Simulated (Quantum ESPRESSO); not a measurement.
# The valence band of BaZrO3 as photoemission sees it, part 3 of 18

Aim: the valence spectrum of BaZrO3 from He I to hard X-rays, and which orbitals make each feature.

Quantum ESPRESSO 7.5; DFT, PBE, plane waves, ultrasoft GBRV pseudopotentials, scalar-relativistic (the session's first sound run).

So far. Step 2 (The base run: self-consistent run): At this level the gap is 3.24 eV on the k-mesh of the self-consistent run, which can miss the band edges.

### 4. Projected DOS and spectra

projwfc.x splits the states by atom and shell, which the spectra need, since each shell has its own cross section.

projwfc.in reads:

```
&projwfc
  prefix = 'pes'
  outdir = './tmp'
  filpdos = 'pes'
  ngauss = 0
  degauss = 0.00735
  DeltaE = 0.05
  Emin = -19.67
  Emax = 22.33
/
```

Run with:

```
> OMP_NUM_THREADS=1 mpirun -n 4 projwfc.x -nk 4 -in projwfc.in > projwfc.out
```

Output:

```text
[banner, memory and clock lines left out]
Program PROJWFC v.7.5 starts

          URL

     ./tmp/pes.save/

     IMPORTANT: XC functional enforced from input :
     Exchange-correlation= PBE
                           (   1   4   3   4   0   0   0)
     Any further DFT definition will be discarded
     Please, verify this is what you really want

     G-vector sticks info

     Check: negative core charge=   -0.000003

     negative rho (up, down):  1.573E-01 0.000E+00

     Gaussian broadening (read from input): ngauss,degauss=   0    0.007350

     Calling projwave ....

  Problem Sizes
  natomwfc =           38
  nbnd     =           34
  nkstot   =           56
  npwx     =         2176
  nkb      =           82

     Atomic states used for projection
     (read from pseudopotential files):

     state #   1: atom   1 (Ba ), wfc  1 (l=0 m= 1)
     state #   2: atom   1 (Ba ), wfc  2 (l=1 m= 1)
     state #   3: atom   1 (Ba ), wfc  2 (l=1 m= 2)
     state #   4: atom   1 (Ba ), wfc  2 (l=1 m= 3)
     state #   5: atom   1 (Ba ), wfc  3 (l=2 m= 1)
     state #   6: atom   1 (Ba ), wfc  3 (l=2 m= 2)
     state #   7: atom   1 (Ba ), wfc  3 (l=2 m= 3)
     state #   8: atom   1 (Ba ), wfc  3 (l=2 m= 4)
     state #   9: atom   1 (Ba ), wfc  3 (l=2 m= 5)
     state #  10: atom   1 (Ba ), wfc  4 (l=0 m= 1)
     state #  11: atom   1 (Ba ), wfc  5 (l=1 m= 1)
     state #  12: atom   1 (Ba ), wfc  5 (l=1 m= 2)
     state #  13: atom   1 (Ba ), wfc  5 (l=1 m= 3)
     state #  14: atom   2 (Zr ), wfc  1 (l=0 m= 1)
     state #  15: atom   2 (Zr ), wfc  2 (l=1 m= 1)
     state #  16: atom   2 (Zr ), wfc  2 (l=1 m= 2)
     state #  17: atom   2 (Zr ), wfc  2 (l=1 m= 3)
     state #  18: atom   2 (Zr ), wfc  3 (l=2 m= 1)
     state #  19: atom   2 (Zr ), wfc  3 (l=2 m= 2)
     state #  20: atom   2 (Zr ), wfc  3 (l=2 m= 3)
     state #  21: atom   2 (Zr ), wfc  3 (l=2 m= 4)
     state #  22: atom   2 (Zr ), wfc  3 (l=2 m= 5)
     state #  23: atom   2 (Zr ), wfc  4 (l=0 m= 1)
     state #  24: atom   2 (Zr ), wfc  5 (l=1 m= 1)
     state #  25: atom   2 (Zr ), wfc  5 (l=1 m= 2)
     state #  26: atom   2 (Zr ), wfc  5 (l=1 m= 3)
     state #  27: atom   3 (O  ), wfc  1 (l=0 m= 1)
     state #  28: atom   3 (O  ), wfc  2 (l=1 m= 1)
     state #  29: atom   3 (O  ), wfc  2 (l=1 m= 2)
     state #  30: atom   3 (O  ), wfc  2 (l=1 m= 3)
     state #  31: atom   4 (O  ), wfc  1 (l=0 m= 1)
     state #  32: atom   4 (O  ), wfc  2 (l=1 m= 1)
     state #  33: atom   4 (O  ), wfc  2 (l=1 m= 2)
     state #  34: atom   4 (O  ), wfc  2 (l=1 m= 3)
     state #  35: atom   5 (O  ), wfc  1 (l=0 m= 1)
     state #  36: atom   5 (O  ), wfc  2 (l=1 m= 1)
     state #  37: atom   5 (O  ), wfc  2 (l=1 m= 2)
     state #  38: atom   5 (O  ), wfc  2 (l=1 m= 3)

 k =   0.0000000000  0.0000000000  0.0000000000
==== e(   1) =   -37.06193 eV ====
     psi = 0.915*[#  14]+0.079*[#  10]+0.004*[#  23]
    |psi|^2 = 1.000
==== e(   2) =   -15.25075 eV ====
     psi = 0.892*[#   1]+0.091*[#  23]+0.016*[#  10]
    |psi|^2 = 1.000
==== e(   3) =   -15.22724 eV ====
     psi = 0.315*[#  15]+0.315*[#  16]+0.315*[#  17]+0.014*[#  28]+0.014*[#  34]
          +0.014*[#  37]+0.003*[#  24]+0.003*[#  25]+0.003*[#  26]
    |psi|^2 = 1.000
==== e(   4) =   -15.22724 eV ====
     psi = 0.315*[#  15]+0.315*[#  16]+0.315*[#  17]+0.014*[#  28]+0.014*[#  34]
          +0.014*[#  37]+0.003*[#  24]+0.003*[#  25]+0.003*[#  26]
    |psi|^2 = 1.000
==== e(   5) =   -15.22724 eV ====
     psi = 0.315*[#  15]+0.315*[#  16]+0.315*[#  17]+0.014*[#  28]+0.014*[#  34]
          +0.014*[#  37]+0.003*[#  24]+0.003*[#  25]+0.003*[#  26]
    |psi|^2 = 1.000
==== e(   6) =    -6.36839 eV ====
     psi = 0.224*[#  27]+0.224*[#  31]+0.224*[#  35]+0.147*[#  23]+0.127*[#  10]
          +0.036*[#   1]+0.016*[#  14]
    |psi|^2 = 1.000
==== e(   7) =    -6.08752 eV ====
     psi = 0.262*[#  27]+0.262*[#  31]+0.262*[#  35]+0.089*[#  18]+0.089*[#  21]
          +0.018*[#   5]+0.018*[#   8]
    |psi|^2 = 1.000
==== e(   8) =    -6.08752 eV ====
     psi = 0.262*[#  27]+0.262*[#  31]+0.262*[#  35]+0.089*[#  18]+0.089*[#  21]
          +0.018*[#   5]+0.018*[#   8]
    |psi|^2 = 1.000
==== e(   9) =    -0.39521 eV ====
     psi = 0.303*[#   2]+0.303*[#   3]+0.303*[#   4]+0.015*[#  11]+0.015*[#  12]
          +0.015*[#  13]+0.006*[#  29]+0.006*[#  30]+0.006*[#  32]+0.006*[#  33]
          +0.006*[#  36]+0.006*[#  38]+0.003*[#  24]+0.003*[#  25]+0.003*[#  26]

    |psi|^2 = 1.000
==== e(  10) =    -0.39521 eV ====
     psi = 0.303*[#   2]+0.303*[#   3]+0.303*[#   4]+0.015*[#  11]+0.015*[#  12]
          +0.015*[#  13]+0.006*[#  29]+0.006*[#  30]+0.006*[#  32]+0.006*[#  33]
          +0.006*[#  36]+0.006*[#  38]+0.003*[#  24]+0.003*[#  25]+0.003*[#  26]

    |psi|^2 = 1.000
==== e(  11) =    -0.39521 eV ====
     psi = 0.303*[#   2]+0.303*[#   3]+0.303*[#   4]+0.015*[#  11]+0.015*[#  12]
          +0.015*[#  13]+0.006*[#  29]+0.006*[#  30]+0.006*[#  32]+0.006*[#  33]
          +0.006*[#  36]+0.006*[#  38]+0.003*[#  24]+0.003*[#  25]+0.003*[#  26]

    |psi|^2 = 1.000
==== e(  12) =     8.50803 eV ====
     psi = 0.117*[#  28]+0.117*[#  34]+0.117*[#  37]+0.083*[#  29]+0.083*[#  30]
          +0.083*[#  32]+0.083*[#  33]+0.083*[#  36]+0.083*[#  38]+0.029*[#  24]
          +0.029*[#  25]+0.029*[#  26]+0.011*[#   2]+0.011*[#   3]+0.011*[#   4]
          +0.007*[#  15]+0.007*[#  16]+0.007*[#  17]+0.001*[#  11]+0.001*[#  12]
          +0.001*[#  13]
    |psi|^2 = 0.998
==== e(  13) =     8.50803 eV ====
     psi = 0.117*[#  28]+0.117*[#  34]+0.117*[#  37]+0.083*[#  29]+0.083*[#  30]
          +0.083*[#  32]+0.083*[#  33]+0.083*[#  36]+0.083*[#  38]+0.029*[#  24]
          +0.029*[#  25]+0.029*[#  26]+0.011*[#   2]+0.011*[#   3]+0.011*[#   4]
          +0.007*[#  15]+0.007*[#  16]+0.007*[#  17]+0.001*[#  11]+0.001*[#  12]
          +0.001*[#  13]
    |psi|^2 = 0.998
==== e(  14) =     8.50803 eV ====
     psi = 0.117*[#  28]+0.117*[#  34]+0.117*[#  37]+0.083*[#  29]+0.083*[#  30]
          +0.083*[#  32]+0.083*[#  33]+0.083*[#  36]+0.083*[#  38]+0.029*[#  24]
          +0.029*[#  25]+0.029*[#  26]+0.011*[#   2]+0.011*[#   3]+0.011*[#   4]
          +0.007*[#  15]+0.007*[#  16]+0.007*[#  17]+0.001*[#  11]+0.001*[#  12]
          +0.001*[#  13]
    |psi|^2 = 0.998
==== e(  15) =     8.95035 eV ====
     psi = 0.163*[#  29]+0.163*[#  30]+0.163*[#  32]+0.163*[#  33]+0.163*[#  36]
          +0.163*[#  38]
    |psi|^2 = 0.977
==== e(  16) =     8.95035 eV ====
     psi = 0.163*[#  29]+0.163*[#  30]+0.163*[#  32]+0.163*[#  33]+0.163*[#  36]
          +0.163*[#  38]
    |psi|^2 = 0.977
[...]
psi = 0.163*[#  29]+0.163*[#  30]+0.163*[#  32]+0.163*[#  33]+0.163*[#  36]
          +0.163*[#  38]
[...]
+0.048*[#  22]
[...]
+0.001*[#  15]+0.001*[#  16]+0.001*[#  17]
[...]
+0.001*[#  15]+0.001*[#  16]+0.001*[#  17]
[...]
k =   0.0000000000  0.0000000000  0.1000000000
[...]
+0.005*[#  23]
[...]
+0.001*[#  27]+0.001*[#  31]+0.001*[#  35]
[...]
+0.014*[#  37]+0.003*[#  24]+0.003*[#  25]+0.003*[#  26]
[...]
+0.014*[#  37]+0.003*[#  24]+0.003*[#  25]+0.003*[#  26]
[...]
+0.006*[#  37]+0.003*[#  11]+0.003*[#  12]+0.003*[#  13]
[...]
+0.016*[#   5]+0.016*[#   8]
[...]
+0.002*[#   1]
[...]
+0.002*[#   5]+0.002*[#   8]
[...]
+0.002*[#  10]
[...]
+0.001*[#  12]+0.001*[#  13]
[...]
+0.001*[#  12]+0.001*[#  13]
[...]
+0.003*[#   7]+0.003*[#   9]
[...]
+0.003*[#   7]+0.003*[#   9]
[...]
+0.159*[#  38]+0.012*[#   5]+0.012*[#   8]
[...]
+0.001*[#   1]
[...]
+0.006*[#  36]+0.006*[#  38]
[...]
+0.006*[#  36]+0.006*[#  38]
[...]
+0.004*[#  33]+0.004*[#  36]+0.004*[#  38]
[...]
+0.001*[#  15]+0.001*[#  16]+0.001*[#  17]
[...]
k =   0.0000000000  0.0000000000  0.2000000000
[...]
+0.009*[#  23]+0.001*[#  28]+0.001*[#  34]+0.001*[#  37]
[...]
+0.014*[#  37]+0.003*[#  24]+0.003*[#  25]+0.003*[#  26]
[...]
+0.014*[#  37]+0.003*[#  24]+0.003*[#  25]+0.003*[#  26]
[...]
+0.002*[#  27]+0.002*[#  31]+0.002*[#  35]
[...]
+0.002*[#  24]+0.002*[#  25]+0.002*[#  26]
[...]
+0.002*[#  24]+0.002*[#  25]+0.002*[#  26]
[...]
+0.150*[#  38]+0.041*[#   5]+0.041*[#   8]
[...]
+0.001*[#   9]+0.001*[#  24]+0.001*[#  25]+0.001*[#  26]
[...]
+0.001*[#   9]+0.001*[#  24]+0.001*[#  25]+0.001*[#  26]
[...]
+0.001*[#  28]+0.001*[#  34]+0.001*[#  37]
[...]
+0.001*[#  28]+0.001*[#  34]+0.001*[#  37]
[...]
+0.013*[#  38]+0.006*[#  18]+0.006*[#  21]
[...]
+0.002*[#  38]+0.002*[#   2]+0.002*[#   3]+0.002*[#   4]
[...]
+0.001*[#  32]+0.001*[#  33]+0.001*[#  36]+0.001*[#  38]
[...]
k =   0.0000000000  0.0000000000  0.3000000000
[...]
+0.014*[#  23]+0.002*[#  28]+0.002*[#  34]+0.002*[#  37]
[...]
+0.002*[#  32]+0.002*[#  33]+0.002*[#  36]+0.002*[#  38]
[...]
+0.002*[#  27]+0.002*[#  31]+0.002*[#  35]+0.001*[#   1]
[...]
k =   0.0000000000  0.0000000000  0.4000000000
[...]
psi = 0.004*[#  18]+0.004*[#  21]
[...]
k =   0.0000000000  0.0000000000 -0.5000000000
[...]
psi = 0.327*[#  19]+0.327*[#  20]+0.327*[#  22]
[...]
psi = 0.328*[#   6]+0.328*[#   7]+0.328*[#   9]
[...]
psi = 0.005*[#  18]+0.005*[#  21]
[...]
k =   0.0000000000  0.1000000000  0.1000000000
[...]
k =   0.0000000000  0.1000000000  0.2000000000
[...]
k =   0.0000000000  0.1000000000  0.3000000000
[...]
+0.001*[#  37]
[...]
+0.005*[#  21]
[...]
+0.002*[# 
[... cut ...]
 6]+0.004*[#   7]
[...]
+0.002*[#  23]
[...]
+0.002*[#  11]+0.002*[#  12]+0.002*[#  13]
[...]
+0.001*[#  15]+0.001*[#  16]+0.001*[#  17]
[...]
+0.003*[#  25]+0.003*[#  26]
[...]
+0.001*[#  16]+0.001*[#  17]
[...]
+0.006*[#   9]
[...]
+0.001*[#   2]+0.001*[#   3]+0.001*[#   4]
[...]
k =   0.3000000000  0.3000000000 -0.5000000000
[...]
+0.002*[#  26]+0.001*[#   5]+0.001*[#   8]
[...]
+0.001*[#  23]
[...]
+0.002*[#  31]+0.002*[#  35]
[...]
+0.004*[#   3]+0.004*[#   4]
[...]
+0.016*[#   9]+0.014*[#  15]+0.014*[#  16]+0.014*[#  17]
[...]
+0.002*[#   5]+0.002*[#   8]
[...]
+0.008*[#  36]+0.008*[#  38]
[...]
+0.007*[#  33]+0.007*[#  36]+0.007*[#  38]+0.001*[#  23]
[...]
+0.002*[#  12]+0.002*[#  13]+0.002*[#   5]+0.002*[#   8]
[...]
+0.001*[#  11]+0.001*[#  12]+0.001*[#  13]
[...]
+0.001*[#  33]+0.001*[#  36]+0.001*[#  38]
[...]
+0.003*[#  17]
[...]
+0.008*[#  12]+0.008*[#  13]
[...]
+0.001*[#  18]+0.001*[#  21]
[...]
+0.002*[#  26]+0.002*[#   2]+0.002*[#   3]+0.002*[#   4]
[...]
+0.002*[#  22]
[...]
+0.001*[#  37]
[...]
psi = 0.153*[#  19]+0.153*[#  20]+0.153*[#  22]+0.067*[#   6]+0.067*[#   7]
[...]
+0.008*[#  13]+0.006*[#  24]+0.006*[#  25]+0.006*[#  26]
    |psi|^2 = 0.987
==== e(  23) =    16.26272 eV ====
     psi = 0.224*[#  19]+0.224*[#  20]+0.224*[#  22]+0.075*[#   5]+0.075*[#   8]
[...]
+0.024*[#  38]+0.001*[#  11]+0.001*[#  12]+0.001*[#  13]
    |psi|^2 = 0.974
==== e(  24) =    16.84344 eV ====
     psi = 0.254*[#   6]+0.254*[#   7]+0.254*[#   9]+0.030*[#  27]+0.030*[#  31]
[...]
|psi|^2 = 0.975
==== e(  25) =    17.36650 eV ====
     psi = 0.208*[#   6]+0.208*[#   7]+0.208*[#   9]+0.061*[#  19]+0.061*[#  20]
[...]
+0.001*[#  15]+0.001*[#  16]+0.001*[#  17]
    |psi|^2 = 0.991
==== e(  26) =    17.55585 eV ====
     psi = 0.146*[#   6]+0.146*[#   7]+0.146*[#   9]+0.092*[#  19]+0.092*[#  20]
[...]
+0.004*[#  26]+0.002*[#   2]+0.002*[#   3]+0.002*[#   4]+0.001*[#   1]
          +0.001*[#  15]+0.001*[#  16]+0.001*[#  17]
    |psi|^2 = 0.988
==== e(  27) =    17.93962 eV ====
     psi = 0.359*[#   5]+0.359*[#   8]+0.028*[#  29]+0.028*[#  30]+0.028*[#  32]
          +0.028*[#  33]+0.028*[#  36]+0.028*[#  38]+0.022*[#  19]+0.022*[#  20]
          +0.022*[#  22]+0.002*[#   2]+0.002*[#   3]+0.002*[#   4]
    |psi|^2 = 0.956
==== e(  28) =    18.82194 eV ====
     psi = 0.363*[#   5]+0.363*[#   8]+0.042*[#   6]+0.042*[#   7]+0.042*[#   9]
          +0.010*[#  29]+0.010*[#  30]+0.010*[#  32]+0.010*[#  33]+0.010*[#  36]
          +0.010*[#  38]+0.008*[#  10]+0.003*[#  11]+0.003*[#  12]+0.003*[#  13]
          +0.001*[#  19]+0.001*[#  20]+0.001*[#  22]+0.001*[#   1]
    |psi|^2 = 0.935
==== e(  29) =    19.81158 eV ====
     psi = 0.071*[#  11]+0.071*[#  12]+0.071*[#  13]+0.014*[#  24]+0.014*[#  25]
          +0.014*[#  26]+0.003*[#  23]+0.002*[#  29]+0.002*[#  30]+0.002*[#  32]
          +0.002*[#  33]+0.002*[#  36]+0.002*[#  38]+0.001*[#  14]+0.001*[#   2]
          +0.001*[#   3]+0.001*[#   4]+0.001*[#  15]+0.001*[#  16]+0.001*[#  17]
          +0.001*[#  18]+0.001*[#  21]+0.001*[#  28]+0.001*[#  34]+0.001*[#  37]

    |psi|^2 = 0.286
==== e(  30) =    20.29597 eV ====
     psi = 0.106*[#  23]+0.029*[#  24]+0.029*[
```

Wall time 2.3 s (4 MPI ranks of Intel Xeon at 2.80GHz (Skylake/Cascade Lake), shared host).

Numbers from this step:

```
zero of energy                                 : valence-band maximum
gap from the DOS mesh                          : 3.235 eV
share of occupied states in no projected shell : 0.0027 of the occupied states in the window
```

The DOS has structure finer than the step of the table below, so its rows give means over 2 eV, whole bins alone (the curve runs from -27.3 to 10.1 eV). Peaks (eV: height): total -25.2: 15.9, -10.3: 14.3, -2.2: 8.06, -0.7: 8.72; O 2p -3.5: 3.77, -2.9: 3.93, -2.2: 5.80, -0.7: 7.86; Ba 5p -10.3: 13; Zr 4d 4.2: 1.33, 4.9: 2.06, 5.5: 3.16, 8.6: 1.47; Ba 5d 6.1: 1.62, 7.3: 2.9, 8.0: 2.77, 8.7: 4.70.

Table of DOS by E, zero at the valence-band maximum; means over each step; 7 of 12 lines; values in states/eV/cell:

| E (eV) | total | O 2p | Ba 5p | Zr 4d | Ba 5d | Ba 6p | Zr 5p |
| --- | --- | --- | --- | --- | --- | --- | --- |
| -26 | 3.67 | 0.0684 | 8.7e-4 | 0.00839 | 0.0310 | 0.0633 | 0.0721 |
| -24 | 0.329 | 0.00227 | 3.7e-5 | 0.00171 | 0.00149 | 0.00728 | 0.0185 |
| -22 | 0 | 0 | 0 | 0 | 0 | 0 | 0 |
| -20 | 0 | 0 | 0 | 0 | 0 | 0 | 0 |
| -18 | 0 | 0 | 0 | 0 | 0 | 0 | 0 |
| -16 | 2.98 | 0.00299 | 0.0238 | 0.189 | 0.0846 | 0.0715 | 0.285 |
| -14 | 0.0241 | 0 | 1.5e-4 | 6.7e-5 | 7.3e-4 | 1.4e-4 | 0.00439 |
| -12 | 3.0e-4 | 1.9e-5 | 2.6e-4 | 1.6e-5 | 0 | 2.6e-6 | 1.3e-6 |
| -10 | 3.00 | 0.0723 | 2.70 | 0.0358 | 0.0153 | 0.0580 | 0.0426 |
| -8 | 0 | 0 | 0 | 0 | 0 | 0 | 0 |
| -6 | 0 | 0 | 0 | 0 | 0 | 0 | 0 |
| -4 | 1.34 | 0.894 | 0 | 0.301 | 0.0459 | 0.0175 | 0.0144 |
| -2 | 4.90 | 3.70 | 0 | 0.554 | 0.265 | 0.129 | 0.132 |
| 0 | 2.76 | 2.52 | 0 | 0.0394 | 0.0657 | 0.0467 | 0.0384 |
| 2 | 0 | 0 | 0 | 1.1e-5 | 0 | 0 | 0 |
| 4 | 1.08 | 0.105 | 0 | 0.823 | 0.116 | 0.00226 | 0.00930 |
| 6 | 3.03 | 0.431 | 0 | 1.27 | 1.05 | 0.0354 | 0.0316 |
| 8 | 4.59 | 0.435 | 0 | 0.819 | 2.69 | 0.106 | 0.0544 |

Sums over each group's atoms; a table of it gives point samples, which can step over narrow peaks. DOS of the group against E, zero at the valence-band maximum; 7 of 11 lines; values in states/eV:

| E (eV) | O3: O 2p | Ba1: Ba 5p | Zr2: Zr 4d | Ba1: Ba 5d | Ba1: Ba 6p | Zr2: Zr 5p | O3: O 2s |
| --- | --- | --- | --- | --- | --- | --- | --- |
| -25.0 | 0.113 | 0.00115 | 0.0447 | 0.0450 | 0.173 | 0.398 | 0.0710 |
| -22.5 | 0 | 0 | 0 | 0 | 0 | 0 | 0 |
| -20.0 | 0 | 0 | 0 | 0 | 0 | 0 | 0 |
| -17.5 | 0 | 0 | 0 | 0 | 0 | 0 | 0 |
| -15.0 | 5.1e-4 | 0.0102 | 0.00635 | 0.0423 | 0.00990 | 0.264 | 1.09 |
| -12.5 | 0 | 0 | 0 | 0 | 0 | 0 | 0 |
| -10.0 | 0.0123 | 1.61 | 0.00745 | 0.00229 | 0.0311 | 0.00976 | 0.0524 |
| -7.5 | 0 | 0 | 0 | 0 | 0 | 0 | 0 |
| -5.0 | 0 | 0 | 0 | 0 | 0 | 0 | 0 |
| -2.5 | 3.08 | 0 | 0.821 | 0.230 | 0.267 | 0.0583 | 0.0173 |
| 0.0 | 1.22 | 0 | 6.5e-4 | 0.0238 | 0.00326 | 0.00145 | 8.0e-4 |
| 2.5 | 0 | 0 | 0 | 0 | 0 | 0 | 0 |
| 5.0 | 0.370 | 0 | 1.81 | 0.467 | 0.00969 | 0.0319 | 0.0286 |
| 7.5 | 0.484 | 0 | 0.945 | 2.32 | 0.142 | 0.0559 | 0.385 |

Simulated valence spectra by photon energy, shown to 13 eV, since a deeper line would dwarf them at some energies; the 100 % can be that line's tail at the edge; this run's widths, added to any smearing of the DOS itself: Gaussian 0.45 eV, Lorentzian 0.1 eV. Table of intensity by binding energy, zero at the valence-band maximum; values in % of the maximum within 13 eV:

| binding energy (eV) | 21.2 eV | 40.8 eV | 900 eV | 1486.7 eV | 9251.7 eV |
| --- | --- | --- | --- | --- | --- |
| -1.0 | 0.929 | 0.928 | 0.108 | 0.0584 | 0.0192 |
| -0.5 | 2.41 | 2.46 | 0.227 | 0.111 | 0.0265 |
| 0.0 | 24.3 | 25.5 | 1.84 | 0.781 | 0.0967 |
| 0.5 | 83.0 | 86.0 | 6.88 | 3.06 | 0.436 |
| 1.0 | 84.4 | 86.3 | 7.75 | 3.66 | 0.668 |
| 1.5 | 56.5 | 54.4 | 6.29 | 3.20 | 0.604 |
| 2.0 | 93.5 | 81.8 | 12.8 | 6.76 | 1.00 |
| 2.5 | 77.5 | 64.0 | 11.9 | 6.34 | 1.03 |
| 3.0 | 57.1 | 46.4 | 9.21 | 4.92 | 0.981 |
| 3.5 | 56.6 | 44.3 | 9.48 | 5.03 | 0.990 |
| 4.0 | 10.9 | 8.44 | 1.87 | 0.998 | 0.198 |
| 4.5 | 1.38 | 1.15 | 0.264 | 0.158 | 0.0605 |
| 5.0 | 0.698 | 0.611 | 0.162 | 0.108 | 0.0574 |
| 5.5 | 0.450 | 0.413 | 0.134 | 0.0977 | 0.0632 |
| 6.0 | 0.321 | 0.311 | 0.128 | 0.101 | 0.0742 |
| 6.5 | 0.243 | 0.254 | 0.136 | 0.114 | 0.0912 |
| 7.0 | 0.191 | 0.222 | 0.156 | 0.137 | 0.117 |
| 7.5 | 0.155 | 0.210 | 0.195 | 0.177 | 0.159 |
| 8.0 | 0.128 | 0.219 | 0.266 | 0.249 | 0.231 |
| 8.5 | 0.108 | 0.264 | 0.409 | 0.392 | 0.374 |
| 9.0 | 0.0924 | 0.405 | 0.768 | 0.751 | 0.732 |
| 9.5 | - | 1.17 | 2.60 | 2.58 | 2.56 |
| 10.0 | - | 19.3 | 45.6 | 45.6 | 45.7 |
| 10.5 | - | 36.6 | 83.4 | 83.3 | 83.2 |
| 11.0 | - | 4.41 | 9.50 | 9.44 | 9.38 |
| 11.5 | - | 0.563 | 1.19 | 1.16 | 1.12 |
| 12.0 | - | 0.287 | 0.581 | 0.544 | 0.498 |
| 12.5 | - | 0.207 | 0.413 | 0.364 | 0.305 |

Maxima picked by a test of local sharpness, so broad peaks and shoulders can be missing; peaks within 0.45 eV of a curve's cut are left out. Valence peaks, by row:

| photon energy (eV) | binding energy (eV) | height (% of the maximum within 13 eV) | main shell | its share (%) |
| --- | --- | --- | --- | --- |
| 21.2 | 3.412 | 58.56 | O 2p | 62.54 |
| 21.2 | 2.162 | 100 | O 2p | 70.94 |
| 21.2 | 0.762 | 97.2 | O 2p | 93.91 |
| 40.8 | 25.26 | 112.3 | Zr 4p | 94.79 |
| 40.8 | 15.46 | 20.18 | O 2s | 86.95 |
| 40.8 | 10.36 | 43.22 | Ba 5p | 88.12 |
| 40.8 | 3.412 | 46.09 | O 2p | 85.36 |
| 40.8 | 2.162 | 84.98 | O 2p | 89.66 |
| 40.8 | 0.762 | 100 | O 2p | 98.04 |
| 900 | 25.26 | 232.3 | Zr 4p | 86.23 |
| 900 | 15.41 | 54.08 | O 2s | 93.67 |
| 900 | 10.31 | 100 | Ba 5p | 95.77 |
| 900 | 3.412 | 9.769 | Zr 4d | 63.99 |
| 900 | 2.212 | 14.54 | Zr 4d | 50.14 |
| 900 | 0.762 | 8.516 | O 2p | 66.52 |
| 1487 | 25.26 | 207.8 | Zr 4p | 85.36 |
| 1487 | 15.41 | 35.11 | O 2s | 92.97 |
| 1487 | 10.31 | 100 | Ba 5p | 97.29 |
| 1487 | 3.412 | 5.2 | Zr 4d | 65.06 |
| 1487 | 2.212 | 7.729 | Zr 4d | 51.05 |
| 9252 | 25.21 | 148.2 | Zr 4p | 58.14 |
| 9252 | 15.41 | 11.9 | O 2s | 90.47 |
| 9252 | 10.31 | 100 | Ba 5p | 99.09 |

[end of part 3 of 18]

[Logs are printed without paths, hosts, clocks, repeated set-up lines and the standing remarks that a program may print on its own settings, such as how far it seeks lower states.]

[Hosts, paths, dates, database ids (printed as entryN), source tags and the programs' standing remarks are cut or masked in the printed files.]

[Maps of the electrostatic potential energy from the unnamed code leave out the sawtooth potential of an applied field or a dipole correction, so their vacuum need not be flat; work functions include it.]

[Peak lists hold at most the 14 tallest peaks of each spectrum; further lines can be left out.]
